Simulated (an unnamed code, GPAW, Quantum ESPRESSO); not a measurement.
# Monolayer ZrCl: surface electronic structure, part 3 of 3

Aim: the bands that angle-resolved photoemission would see on monolayer ZrCl, and the vacuum level.

unnamed code, Quantum ESPRESSO 7.5 and GPAW 26.7.0; DFT, LDA, plane-wave PAW, default files, scalar-relativistic (the session's first sound run).

So far, work function, upper face (eV): step 3 (relaxation) 4.61; step 4 (layer-resolved bands, DOS and potential) 4.61.

### Step 6. Quantum ESPRESSO: planar potential

pp.x writes the bare plus Hartree potential and average.x takes its planar mean, whose flat part in the vacuum is the vacuum level.

Contents of pp.in:

```
&inputpp
  prefix = 'pes'
  outdir = './tmp'
  filplot = 'v.dat'
  plot_num = 11
/
```

Contents of average.in:

```
1
v.dat
1.0
400
3
3.779
```

Command:

```console
> OMP_NUM_THREADS=1 pp.x -in pp.in > pp.out
> OMP_NUM_THREADS=1 average.x < average.in > average.out
```

Numbers from this step:

```
work function, upper face : 4.607 eV
work function, lower face : 4.607 eV
```

From the Fermi level. The planar mean, electrostatic potential by z:

z (Å), planar mean, electrostatic potential (eV) and a bar from the least value:
```
      0.0        4.6 ##############################
      0.5        4.6 ##############################
      1.0        4.6 ##############################
      1.5        4.6 ##############################
      2.0        4.6 ##############################
      2.5        4.6 ##############################
      3.0        4.6 ##############################
      3.5        4.6 ##############################
      4.0        4.6 ##############################
      4.5        4.6 ##############################
      5.0        4.6 ##############################
      5.5        4.6 ##############################
      6.0        4.4 ##############################
      6.5        3.5 #############################
      7.0       -1.5 #######################
      7.5      -14.3 #########
      8.0       -8.7 ###############
      8.5       -5.2 ###################
      9.0      -18.8 ####
      9.5      -22.6 
     10.0       -6.5 ##################
     10.5       -0.1 #########################
     11.0       -3.9 #####################
     11.5      -19.8 ###
     12.0      -21.8 #
     12.5       -6.9 #################
     13.0       -6.5 ##################
     13.5      -15.1 ########
     14.0       -3.9 #####################
     14.5        3.0 ############################
     15.0        4.3 ##############################
     15.5        4.6 ##############################
     16.0        4.6 ##############################
     16.5        4.6 ##############################
     17.0        4.6 ##############################
     17.5        4.6 ##############################
     18.0        4.6 ##############################
     18.5        4.6 ##############################
     19.0        4.6 ##############################
     19.5        4.6 ##############################
     20.0        4.6 ##############################
     20.5        4.6 ##############################
     21.0        4.6 ##############################
```

### Step 7. Projected DOS and spectra

projwfc.x splits the states by atom and shell, which the spectra need, since each shell has its own cross section.

Contents of projwfc.in:

```
&projwfc
  prefix = 'pes'
  outdir = './tmp'
  filpdos = 'pes'
  ngauss = 0
  degauss = 0.01102
  DeltaE = 0.05
  Emin = -28.23
  Emax = 13.77
/
```

Command:

```console
> OMP_NUM_THREADS=1 mpirun -n 8 projwfc.x -in projwfc.in > projwfc.out
```

This step gave:

* share of occupied states in no projected shell: 0.0029 of the occupied states in the window
* DOS at the Fermi level: 2.359 states/eV/cell

### Step 8. Quantum ESPRESSO: bands

The bands are solved at chosen points on the fixed potential, and their plane-wave coefficients give each state's share by layer.

Contents of bands.in:

```
&control
  calculation = 'bands'
  prefix = 'pes'
  outdir = './tmp'
  pseudo_dir = './pp'
  verbosity = 'high'
/
&system
  ibrav = 0
  nat = 4
  ntyp = 2
  ecutwfc = 40.0
  ecutrho = 200.0
  occupations = 'smearing'
  nbnd = 27
  smearing = 'fd'
  degauss = 0.00367
/
&electrons
  conv_thr = 4e-09
  mixing_beta = 0.3
  electron_maxstep = 120
  mixing_mode = 'local-TF'
  diago_full_acc = .true.
/
ATOMIC_SPECIES
Cl 35.4500 cl_lda_v1.4.uspp.F.UPF
Zr 91.2240 zr_lda_v1.uspp.F.UPF
CELL_PARAMETERS angstrom
 3.347211049 -0.000000000 0.000000000
 -1.673605524 2.898769800 0.000000000
 0.000000000 0.000000000 21.105467324
ATOMIC_POSITIONS crystal
Cl 0.333333333 0.666666667 0.639838093
Zr 0.666666667 0.333333333 0.557903362
Zr 0.333333333 0.666666667 0.442096638
Cl 0.666666667 0.333333333 0.360161907
K_POINTS crystal
48
 0.33333333 0.33333333 0.00000000 1
 0.31666667 0.31666667 0.00000000 1
 0.30000000 0.30000000 0.00000000 1
 0.28333333 0.28333333 0.00000000 1
 0.26666667 0.26666667 0.00000000 1
 0.25000000 0.25000000 0.00000000 1
 ! [... 40 more points ...]
 0.36666667 0.26666667 0.00000000 1
 0.35000000 0.30000000 0.00000000 1
```

Command:

```console
> OMP_NUM_THREADS=1 mpirun -n 8 pw.x -nk 8 -in bands.in > bands.out
```

A(k,E), total over k along the path and E. Zero: Fermi level.

Values in eV⁻¹, 12 rows by 16 columns, each cell a mean:
```
1.37 1.70 1.51 1.57 2.34 2.82 2.99 2.94 2.59 2.25 2.54 1.01 0.28 0.50 0.98 1.25
0.36 0.35 0.73 1.60 1.76 0.95 0.64 0.74 1.43 1.84 0.90 0.75 0.75 0.61 0.38 0.36
1.70 1.44 1.06 1.08 1.44 2.71 3.62 3.24 1.97 1.16 0.91 1.04 1.10 1.29 1.59 1.70
0.54 0.77 1.16 1.38 1.85 1.69 1.10 1.38 1.86 1.57 1.04 0.54 0.35 0.36 0.43 0.53
1.96 1.95 1.86 1.69 1.15 0.72 0.52 0.60 0.92 1.32 1.37 1.25 1.38 1.61 1.98 1.97
0.79 0.86 0.99 1.03 1.09 1.25 1.26 1.28 1.16 1.13 1.45 1.64 1.51 1.29 0.89 0.78
0.14 0.14 0.17 0.22 0.30 0.45 0.66 0.55 0.37 0.29 0.24 0.22 0.21 0.18 0.15 0.14
0.13 0.14 0.18 0.28 0.62 1.36 2.29 1.81 0.99 0.56 0.36 0.28 0.26 0.20 0.15 0.13
0.47 0.55 1.15 1.82 2.26 2.47 1.62 2.08 2.43 1.78 1.80 1.84 1.83 1.57 0.64 0.47
2.92 3.28 2.88 2.82 2.09 0.68 0.43 0.51 1.30 2.63 2.09 1.91 1.91 2.24 3.18 2.94
2.42 1.96 1.80 1.18 1.13 1.50 1.59 1.56 1.35 1.12 1.75 1.55 1.14 1.31 1.79 2.40
0.27 0.28 0.21 0.14 0.13 0.16 0.19 0.18 0.14 0.14 0.22 0.61 1.03 0.86 0.45 0.28
```
Columns: k along the path (Å⁻¹) from 0 to 2.96; rows upwards: E (eV) from -7.7 to 3.28.

Peaks of A(k,E) at the labelled points: for each region the eleven nearest the zero at most, each over 6 % of that point's highest, and the highest may be left out; weight and spread sum the levels within three half widths or 0.3 eV, so near peaks share levels. Peaks of the spectral function, the first 40 of 61 rows:

```csv
point,weight on,E (eV),A (1/eV),weight near the peak,rms spread of levels (eV)
K,total,-6.26,3.86,4,0.2
K,total,-5.9,4.159,4,0.2
K,total,-5.26,3.61,2,0
K,total,-1.36,1.888,1,0
K,total,-0.68,3.375,2,0
K,total,1.04,3.039,2,0.059
K,top,-6.26,1.84,1.912,0.2
K,top,-5.9,1.979,1.912,0.2
K,top,-5.26,1.661,0.919,0
K,top,-1.36,0.185,0.088,0
K,top,-0.68,0.395,0.229,0
K,top,1.06,0.71,0.47,0.059
K,middle,-6.26,0.181,0.175,0.203
K,middle,-5.9,0.201,0.175,0.203
K,middle,-5.26,0.288,0.162,0
K,middle,-1.36,1.519,0.825,0
K,middle,-0.68,2.585,1.542,0
K,middle,1.04,1.62,1.06,0.059
Γ,total,-6.4,2.195,2,0.147
Γ,total,-6.18,2.206,2,0.147
Γ,total,-3.98,6.318,4,0.028
Γ,total,-2.2,1.816,1,0
Γ,total,-1.4,1.805,1,0
Γ,total,0.74,5.273,5,0.182
Γ,total,1.04,4.554,5,0.182
Γ,total,2.98,4.411,4,0.143
Γ,total,3.18,4.397,4,0.143
Γ,top,-6.16,0.884,0.779,0.147
Γ,top,-3.98,2.966,1.888,0.028
Γ,top,-2.2,0.315,0.156,0
Γ,top,-1.4,0.359,0.195,0
Γ,top,0.74,0.928,0.839,0.176
Γ,top,3.18,1.227,1.071,0.142
Γ,middle,-6.42,0.432,0.348,0.141
Γ,middle,-3.98,0.304,0.174,0.027
Γ,middle,-2.2,1.144,0.669,0
Γ,middle,-1.4,0.978,0.547,0
Γ,middle,0.74,2.971,2.866,0.184
Γ,middle,1.04,2.618,2.866,0.184
Γ,middle,2.96,1.879,1.623,0.142
```

Levels are drawn here with a half width of 0.2 eV, so heights of A(k,E) don't compare between steps with other widths.

### Step 9. GPAW, plane waves

This step: DFT, LDA, PAW datasets of GPAW, plane waves, scalar-relativistic (GPAW 26.7.0).

GPAW, with its own PAW datasets and plane waves, is a further check on the main run's cell.

Contents of run.py:

```python
import json
import numpy as np
from ase import Atoms
from ase.parallel import paropen
from gpaw import GPAW, PW, FermiDirac, Mixer, MixerDif, setup_paths

atoms = Atoms(['Cl', 'Zr', 'Zr', 'Cl'],
              cell=[[3.347211, -0.0, 0.0], [-1.673606, 2.89877, 0.0], [0.0, 0.0, 21.105467]],
              scaled_positions=[[0.333333, 0.666667, 0.639838], [0.666667, 0.333333, 0.557903], [0.333333, 0.666667, 0.442097], [0.666667, 0.333333, 0.360162]],
              pbc=(True, True, True))
params = dict(mode=PW(420),
              xc='LDA',
              kpts={'size': (12, 12, 1), 'gamma': True},
              occupations=FermiDirac(0.05),
              nbands=-8,
              maxiter=200,
              txt='gs.txt',
              mixer=Mixer(0.05, 8, 80))
atoms.calc = calc = GPAW(**params)
atoms.get_potential_energy()
ef = calc.get_fermi_level()
nk, ns = len(calc.get_ibz_k_points()), calc.get_number_of_spins()
out = dict(free=atoms.get_potential_energy(force_consistent=True), ef=ef, nel=calc.get_number_of_electrons(), cell=atoms.cell[:], frac=atoms.get_scaled_positions(wrap=False),
           eig=[[calc.get_eigenvalues(k, s) for k in range(nk)] for s in range(ns)], forces=atoms.get_forces(apply_constraint=False))
out['v'] = calc.get_electrostatic_potential().mean(axis=(0, 1))
out['site_potential'] = calc.get_atomic_electrostatic_potentials()
dos = calc.dos(shift_fermi_level=False)
e = ef + np.arange(-30, 12, 0.05)
out['e'], out['dos'] = e - ef, dos.raw_dos(e, width=0.15)
kpts = [[0.333333, 0.333333, 0.0], [0.316667, 0.316667, 0.0], [0.3, 0.3, 0.0], [0.283333, 0.283333, 0.0], ..., [0.35, 0.3, 0.0]]  # list cut here
bands = calc.fixed_density(kpts=kpts, symmetry='off', txt='bands.txt', convergence={'bands': -2})
out['band_e'] = [[bands.get_eigenvalues(k, s) for k in range(len(kpts))] for s in range(ns)]
bands.write('bands.gpw', mode='all')
with paropen('out.json', 'w') as f:
    json.dump(out, f, default=lambda a: a.tolist())
```

Command:

```console
> OMP_NUM_THREADS=1 mpirun -n 8 gpaw python run.py > run.log
```

This step gave:

```
free energy               : -25.99 eV
Fermi energy              : 0.5070 eV
work function, upper face : 4.608 eV
work function, lower face : 4.608 eV
DOS at the Fermi level    : 2.412 states/eV/cell
```

A(k,E), total over k along the path and E. Zero: Fermi level.

Values in eV⁻¹, 12 rows by 16 columns, each cell a mean:
```
0.4 1.6 2.0 1.5 1.8 1.9 1.9 1.9 1.8 1.9 2.5 0.3 0.1 0.1 0.2 0.3
0.2 0.2 0.3 1.1 2.0 1.2 0.4 0.6 1.9 1.7 0.9 1.0 1.0 1.0 0.4 0.2
2.0 1.9 1.1 1.1 1.2 3.1 4.8 4.3 1.7 1.0 0.7 1.1 1.1 1.1 1.7 2.0
0.3 0.4 1.2 1.7 2.0 1.1 0.3 0.5 1.9 1.9 1.0 0.2 0.1 0.1 0.2 0.3
2.5 2.4 2.1 1.5 1.1 0.9 0.6 0.8 1.0 1.2 1.6 1.5 2.0 2.2 2.7 2.5
0.4 0.6 1.0 1.0 1.1 1.2 1.4 1.3 1.1 1.1 1.3 1.6 1.2 1.0 0.4 0.4
0.1 0.1 0.1 0.1 0.1 0.2 0.3 0.2 0.1 0.1 0.1 0.1 0.1 0.1 0.1 0.1
0.1 0.1 0.1 0.1 0.5 1.8 3.4 2.6 1.2 0.4 0.2 0.1 0.1 0.1 0.1 0.1
0.3 0.3 1.3 2.1 2.6 2.4 0.9 1.7 2.6 1.9 2.0 2.1 2.1 1.9 0.4 0.3
3.6 3.9 3.1 3.3 2.3 0.4 0.2 0.3 1.1 3.3 2.3 2.1 2.1 2.3 3.8 3.6
2.5 2.1 2.0 0.9 1.0 1.8 1.9 1.9 1.4 0.8 1.9 1.8 1.2 1.5 2.0 2.4
0.1 0.1 0.1 0.1 0.1 0.1 0.1 0.1 0.1 0.1 0.1 0.4 1.0 0.7 0.2 0.1
```
Columns: k along the path (Å⁻¹) from 0 to 2.96; rows upwards: E (eV) from -7.7 to 3.07.

Peaks of A(k,E) at the labelled points: for each region the eleven nearest the zero at most, each over 6 % of that point's highest, and the highest may be left out; weight and spread sum the levels within three half widths or 0.3 eV, so near peaks share levels. Peaks of the spectral function, the first 40 of 66 rows:

```csv
point,weight on,E (eV),A (1/eV),weight near the peak,rms spread of levels (eV)
K,total,-6.28,6.642,2,0.041
K,total,-5.88,8.378,2,0
K,total,-5.26,8.053,2,0
K,total,-1.36,4.075,1,0
K,total,-0.66,7.929,2,0
K,total,1,5.416,2,0.058
K,total,1.08,5.417,2,0.058
K,top,-6.28,3.223,0.971,0.041
K,top,-5.88,4.085,0.976,0
K,top,-5.26,3.781,0.939,0
K,top,-1.36,0.338,0.081,0
K,top,-0.66,0.871,0.219,0
K,top,1.08,1.436,0.509,0.058
K,middle,-5.26,0.492,0.123,0
K,middle,-1.36,3.399,0.838,0
K,middle,-0.66,6.188,1.563,0
K,middle,1,2.777,0.981,0.058
Γ,total,-6.42,4.241,2,0.147
Γ,total,-6.14,4.271,2,0.147
Γ,total,-3.98,14.26,4,0.027
Γ,total,-2.2,4.061,1,0
Γ,total,-1.4,4.064,1,0
Γ,total,0.68,9.489,3,0.058
Γ,total,1.08,8.583,3,0.13
Γ,total,2.92,7.969,2,0
Γ,top,-6.42,1.676,0.825,0.147
Γ,top,-6.14,1.838,0.825,0.147
Γ,top,-3.98,6.812,1.913,0.027
Γ,top,-2.2,0.727,0.176,0
Γ,top,-1.4,0.857,0.21,0
Γ,top,0.68,1.804,0.598,0.06
Γ,top,1.08,1.563,0.59,0.135
Γ,top,2.92,2.11,0.53,0
Γ,middle,-6.42,0.889,0.349,0.143
Γ,middle,-6.14,0.595,0.349,0.143
Γ,middle,-3.98,0.638,0.175,0.027
Γ,middle,-2.2,2.606,0.648,0
Γ,middle,-1.4,2.35,0.58,0
Γ,middle,0.68,5.881,1.803,0.057
Γ,middle,1.08,5.456,1.82,0.126
```

From the Fermi level. Planar mean, electrostatic potential against z:

```csv
z (Å),"planar mean, electrostatic potential (eV)"
0.0,4.61
0.5,4.61
1.0,4.61
1.5,4.61
2.0,4.61
2.5,4.61
3.0,4.61
3.5,4.61
4.0,4.61
4.5,4.61
5.0,4.60
5.5,4.57
6.0,4.40
6.5,3.47
7.0,-1.48
7.5,-16.2
8.0,-8.61
8.5,-5.17
9.0,-15.6
9.5,-18.8
10.0,-5.73
10.5,-0.0984
11.0,-3.68
11.5,-16.4
12.0,-18.1
12.5,-6.50
13.0,-6.36
13.5,-17.5
14.0,-3.87
14.5,2.97
15.0,4.31
15.5,4.55
16.0,4.60
16.5,4.61
17.0,4.61
17.5,4.61
18.0,4.61
18.5,4.61
19.0,4.61
19.5,4.61
20.0,4.61
20.5,4.61
```

The DOS has structure finer than the step of the table below, so its rows give means over 0.5 eV, whole bins alone (the curve runs from -18.5 to 2.7 eV). Peaks (eV: height): -16.60: 8.09, -6.40: 4.57, -5.40: 10.2, -4.60: 4.46, -1.00: 4.40, 1.20: 3.72.

Table of DOS by E, zero at the Fermi level; means over each step:

E (eV), DOS (states/eV/cell) and a bar:
```
    -18.0        0.0 
    -17.5        0.1 
    -17.0        2.8 ############
    -16.5        5.1 ######################
    -16.0        0.1 
    -15.5        0.0 
    -15.0        0.0 
    -14.5        0.0 
    -14.0        0.0 
    -13.5        0.0 
    -13.0        0.0 
    -12.5        0.0 
    -12.0        0.0 
    -11.5        0.0 
    -11.0        0.0 
    -10.5        0.0 
    -10.0        0.0 
     -9.5        0.0 
     -9.0        0.0 
     -8.5        0.0 
     -8.0        0.0 
     -7.5        0.0 
     -7.0        0.7 ###
     -6.5        3.8 #################
     -6.0        3.4 ###############
     -5.5        6.9 ##############################
     -5.0        3.7 ################
     -4.5        3.9 #################
     -4.0        1.6 #######
     -3.5        0.0 
     -3.0        0.0 
     -2.5        0.0 
     -2.0        1.4 ######
     -1.5        3.6 ################
     -1.0        4.2 ##################
     -0.5        2.0 #########
      0.0        2.0 #########
      0.5        2.2 ##########
      1.0        3.2 ##############
      1.5        2.5 ###########
      2.0        1.2 #####
```

Levels are drawn here with a half width of 0.08 eV, so heights of A(k,E) don't compare between steps with other widths.

### Step 10. One cell, several programs

Each program ran the same cell and functional with its own potentials and basis. Levels are from each run's zero of energy.

```csv
quantity,unnamed code,QE,GPAW
"work function, upper face (eV)",4.61,4.61,4.61
level at K (eV),-1.37,-1.37,-1.37
level at K (eV),-0.67,-0.67,-0.67
level at K (eV),0.98,0.98,0.98
level at K (eV),1.10,1.10,1.10
level at Γ (eV),-1.40,-1.40,-1.40
level at Γ (eV),0.68,0.68,0.68
level at Γ (eV),0.80,0.80,0.80
level at Γ (eV),1.08,1.08,1.08
level at M (eV),-1.24,-1.25,-1.24
level at M (eV),-1.12,-1.12,-1.11
level at M (eV),0.80,0.80,0.80
level at M (eV),1.60,1.60,1.60
```

### Step 11. Outcome

| Quantity | Value |
| --- | --- |
| work function | 4.61 eV |
| Zr 4d centre of the filled part above −10 eV, from the plotted curve, layer 3 | -2.02 eV |

In words: The Fermi level of monolayer ZrCl lies 4.61 eV below the vacuum. At 21.2 eV the valence spectrum has its highest listed peaks within 10.8 eV at 1.1 eV (Zr 4d) and 5.4 eV (Cl 3p). At 1486.7 eV the valence spectrum has its highest listed peaks within 13 eV at 1.1 eV (Zr 4d) and 5.4 eV (Cl 3p), and the deeper Zr 4p line at 26.9 eV is higher still (without the spin–orbit splitting that a measurement shows). The shell named is the one with most of the intensity, cross sections included, not always the one with most states there. The Cl 3p share drops to 5 % at 40.8 eV: its radial node makes the dipole matrix element pass through a Cooper minimum near there. The plane-wave programs agree on the work function, upper face to 0.01 eV. Over the 12 levels in this table, those of QE differ from the unnamed code's by 0.001 eV on average and 0.003 eV at most, matching each to the nearest level within 0.3 eV. Over the 12 levels in this table, those of GPAW differ from the unnamed code's by 0.002 eV on average and 0.004 eV at most, matching each to the nearest level within 0.3 eV. The structure comes from a computed Materials Project entry, not from a measurement. The in-plane lattice is the parent's, not this functional's own. Small or evenly spaced maxima in the DOS and spectra can be ripples of the k-mesh.

[Logs are printed without paths, hosts, clocks, repeated set-up lines and the standing remarks that a program may print on its own settings, such as how far it seeks lower states.]

[Hosts, paths, dates, database ids (printed as entryN), source tags and the programs' standing remarks are cut or masked in the printed files.]

[Maps of the electrostatic potential energy from the unnamed code leave out the sawtooth potential of an applied field or a dipole correction, so their vacuum need not be flat; work functions include it.]
